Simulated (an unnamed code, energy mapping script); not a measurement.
# NaTiS2: exchange couplings from total energies, part 2 of 2

Aim: the exchange couplings of NaTiS2 from the energies of a few collinear orders, and the ordering temperature that they give.

LDA; plane waves, collinear spin, no spin–orbit coupling.

So far. Step 2 (Order 1: parallel, cell A of 8 atoms): The run ends non-magnetic, not as typed: a moment turned or collapsed in the SCF or in the program's search for a lower state. Step 3 (Order 2: parallel, cell B of 12 atoms): The run ends non-magnetic, not as typed: a moment turned or collapsed in the SCF or in the program's search for a lower state.

## (4) Parallel start in cell C (12 atoms)

A new cell needs its own zero of energy.

This run holds the same structure in another cell (a 3.469 → 6.008 Å, b 7.944 → 6.008 Å, c 8.668 → 7.146 Å, α 113.1 → 81.9°, β 101.5 → 73.7°, γ 90.0 → 60.0°).

The input, input.yaml:

```yaml
crystal:
  lattice:
    - [-5.2035, -3.004242126, 0.0]
    - [-5.2035, 3.004242126, 0.0]
    - [-1.7345, -1.001414042, -6.86]
  atoms:
    - { symbol: Na, position: [0.166666667, 0.666666667, 0.5] }
    - { symbol: Na, position: [0.833333333, 0.333333333, 0.5] }
    - { symbol: Na, position: [0.5, 0.0, 0.5] }
    - { symbol: Ti, position: [0.666666667, 0.666666667, 0.0], spin: 1.0 }
    - { symbol: Ti, position: [0.333333333, 0.333333333, 0.0], spin: 1.0 }
    - { symbol: Ti, position: [0.0, 0.0, 0.0], spin: 1.0 }
    - { symbol: S, position: [0.940666667, 0.666666667, 0.178] }
    - { symbol: S, position: [0.607333333, 0.333333333, 0.178] }
    - { symbol: S, position: [0.274, 0.0, 0.178] }
    - { symbol: S, position: [0.392666667, 0.666666667, 0.822] }
    - { symbol: S, position: [0.059333333, 0.333333333, 0.822] }
    - { symbol: S, position: [0.726, 0.0, 0.822] }
magnetization:
  spin_polarized: true
kpoints:
  mp_grid: { grid: [5, 5, 4] }
hamiltonian:
  xc: lda
scf:
  occupations: { method: fermi_dirac, width: 0.05 }
output:
  eigenvalues: true
```

On the command line:

```sh
$ dft run input.yaml --threads 4 --pin off --max-ram 8192MiB --backend cpu --events-out ev --progress --plain --runs-dir out
```

Numbers of over 12 decimals in the logs are rounded to 6 here.

The log of the run:

```text
[...]
Crystal: 12 atoms, lattice volume = 214.479 Å³
Basis set: ecut = 420 eV, 4191 PW (Γ)
Bands: 63, of which v1, the nominal top of the filled ones, is band 50 counted from 1 (49 counted from 0)
Symmetry: 12 space group operations
[...]
k-points: 33 of 100
[...]
Starting moments: Σ|m| = 3 μB on 3 of 12 sites
[...]
k-point 0 ↑: bands = [... 46 lower, 7.4718, 7.4718, 8.6310, 8.6312, 8.8309, 8.9811, 8.9811, 9.8687, ... 9 higher]
  k-point 1 ↑: bands = [... 46 lower, 7.4581, 7.4582, 8.6328, 8.6330, 8.9811, 8.9811, 9.4233, 9.8677, ... 9 higher]
  k-point 2 ↑: bands = [... 46 lower, 7.4446, 7.4447, 8.6346, 8.6347, 8.9812, 8.9812, 9.8561, 9.8669, ... 9 higher]
  k-point 32 ↓: bands = [... 46 lower, 6.3699, 6.4929, 8.3112, 8.4536, 8.7259, 9.6334, 9.6999, 9.7243, ... 9 higher]
[key lines of the parts left out:]
SCF converged after 12 iterations
Magnetization: -0.0000 μB (49.5000 up, 49.5000 down)
Free energy (F): -16983.589632 eV
Fermi energy:    8.795026 eV
```

Elapsed: 18 s, on 4 threads of Arm Neoverse V2, shared host; peak memory 1.1 GiB.

The run ends non-magnetic, not as typed: a moment turned or collapsed in the SCF or in the program's search for a lower state.

## (5) Parallel start in cell D (8 atoms)

A new cell needs its own zero of energy.

The input, input.yaml:

```yaml
crystal:
  lattice:
    - [1.7345, -3.004242126, 0.0]
    - [3.469, 0.0, 0.0]
    - [1.7345, -1.001414042, 13.72]
  atoms:
    - { symbol: Na, position: [0.75, 0.75, 0.75] }
    - { symbol: Na, position: [0.25, 0.25, 0.25] }
    - { symbol: Ti, position: [0.0, 0.0, 0.0], spin: 1.0 }
    - { symbol: Ti, position: [0.5, 0.5, 0.5], spin: 1.0 }
    - { symbol: S, position: [0.863, 0.863, 0.411] }
    - { symbol: S, position: [0.363, 0.363, 0.911] }
    - { symbol: S, position: [0.637, 0.637, 0.089] }
    - { symbol: S, position: [0.137, 0.137, 0.589] }
magnetization:
  spin_polarized: true
kpoints:
  mp_grid: { grid: [9, 9, 9] }
hamiltonian:
  xc: lda
scf:
  occupations: { method: fermi_dirac, width: 0.05 }
output:
  eigenvalues: true
```

The log of the run:

```text
[...]
Crystal: 8 atoms, lattice volume = 142.986 Å³
Basis set: ecut = 420 eV, 2793 PW (Γ)
Bands: 42, of which v1, the nominal top of the filled ones, is band 33 counted from 1 (32 counted from 0)
Symmetry: 24 space group operations
[...]
k-points: 85 of 729
[...]
Starting moments: Σ|m| = 2 μB on 2 of 8 sites
[...]
k-point 0 ↑: bands = [... 29 lower, 7.4459, 7.4732, 7.4732, 8.6321, 8.6321, 8.6357, 8.6357, 8.8300, ... 5 higher]
  k-point 1 ↑: bands = [... 29 lower, 7.4467, 7.4723, 7.4723, 8.6323, 8.6323, 8.6356, 8.6356, 8.8731, ... 5 higher]
  k-point 2 ↑: bands = [... 29 lower, 7.4491, 7.4699, 7.4699, 8.6326, 8.6326, 8.6353, 8.6353, 8.9901, ... 5 higher]
  k-point 84 ↓: bands = [... 29 lower, 5.1367, 5.1941, 5.2008, 8.9804, 8.9804, 9.8695, 9.8703, 9.8850, ... 5 higher]
[key lines of the parts left out:]
SCF converged after 12 iterations
Magnetization: 0.0000 μB (33.0000 up, 33.0000 down)
Free energy (F): -11322.392265 eV
Fermi energy:    8.777249 eV
```

Run time: 20 s. Hardware: 4 threads; peak memory 0.95 GiB; 79 s of CPU time.

The run ends non-magnetic, not as typed: a moment turned or collapsed in the SCF or in the program's search for a lower state.

## (6) Parallel start in cell E (8 atoms)

The parallel order again, as the reference for this cell.

This run holds the same structure in another cell (b 3.469 → 6.008 Å, c 13.865 → 7.146 Å, α 82.8 → 106.3°, β 82.8 → 90.0°, γ 60.0 → 90.0°).

The input, input.yaml:

```yaml
crystal:
  lattice:
    - [-1.7345, 3.004242126, 0.0]
    - [-5.2035, -3.004242126, 0.0]
    - [1.7345, 1.001414042, 6.86]
  atoms:
    - { symbol: Na, position: [0.5, 0.0, 0.5] }
    - { symbol: Na, position: [0.0, 0.5, 0.5] }
    - { symbol: Ti, position: [0.5, 0.5, 0.0], spin: 1.0 }
    - { symbol: Ti, position: [0.0, 0.0, 0.0], spin: 1.0 }
    - { symbol: S, position: [0.5, 0.774, 0.822] }
    - { symbol: S, position: [0.0, 0.274, 0.822] }
    - { symbol: S, position: [0.5, 0.226, 0.178] }
    - { symbol: S, position: [0.0, 0.726, 0.178] }
magnetization:
  spin_polarized: true
kpoints:
  mp_grid: { grid: [7, 5, 4] }
hamiltonian:
  xc: lda
scf:
  occupations: { method: fermi_dirac, width: 0.05 }
output:
  eigenvalues: true
```

The log of the run:

```text
[...]
Crystal: 8 atoms, lattice volume = 142.986 Å³
Basis set: ecut = 420 eV, 2799 PW (Γ)
Bands: 42, of which v1, the nominal top of the filled ones, is band 33 counted from 1 (32 counted from 0)
Symmetry: 8 space group operations
[...]
k-points: 44 of 140
[...]
Starting moments: Σ|m| = 2 μB on 2 of 8 sites
[...]
k-point 0 ↑: bands = [... 29 lower, 6.3456, 7.4755, 7.4759, 8.2658, 8.6369, 8.6417, 8.8332, 9.7054, ... 5 higher]
  k-point 1 ↑: bands = [... 29 lower, 5.7616, 7.4618, 7.4622, 8.3855, 8.6387, 8.6435, 9.4275, 9.7047, ... 5 higher]
  k-point 2 ↑: bands = [... 29 lower, 5.7686, 7.4482, 7.4486, 8.4958, 8.6405, 8.6452, 9.7039, 9.8622, ... 5 higher]
  k-point 43 ↓: bands = [... 29 lower, 5.5775, 5.6688, 5.7853, 8.4782, 8.5109, 9.6997, 9.7189, 9.8881, ... 5 higher]
[key lines of the parts left out:]
SCF converged after 12 iterations
Magnetization: 0.0000 μB (33.0000 up, 33.0000 down)
Free energy (F): -11322.392626 eV
Fermi energy:    8.799078 eV
```

Run time: 11 s. Hardware: 4 threads; peak memory 0.72 GiB; 44 s of CPU time.

The run ends non-magnetic, not as typed: a moment turned or collapsed in the SCF or in the program's search for a lower state.

## (7) Mapping onto a Heisenberg model

Each energy difference is a sum of couplings weighted by the pairs that the order reverses. A few near shells are fitted to the differences by least squares. Energies are those extrapolated to zero occupation width, not the free energies F.

The orders that converged (zero: parallel moments in the same cell):

```
                                         order  atoms  energy (meV a magnetic atom)  moments (μB)  moments kept as typed
parallel in cell A (typed; ended non-magnetic)      8                             -          0.00                     no
parallel in cell B (typed; ended non-magnetic)     12                             -          0.00                     no
parallel in cell C (typed; ended non-magnetic)     12                             -          0.00                     no
parallel in cell D (typed; ended non-magnetic)      8                             -          0.00                     no
parallel in cell E (typed; ended non-magnetic)      8                             -          0.00                     no
```

No pair of orders in one cell converged with its signs kept, so no coupling can be fitted.

## (8) Outcome

```json
{"couplings": "not obtained"}
```

Only parallel starts were run, since none kept its moments as typed; they end non-magnetic.

[Logs and program files are shortened in this print: banners, set-up blocks, solver, clock and traceback lines can be left out without a mark of their own.]

[Logs are printed without paths, hosts, clocks, repeated set-up lines and the standing remarks that a program may print on its own settings, such as how far it seeks lower states.]

[Hosts, paths, dates, database ids (printed as entryN), source tags and the programs' standing remarks are cut or masked in the printed files.]

[Where a cell is said to come from a database of computed structures, the database is the Materials Project.]
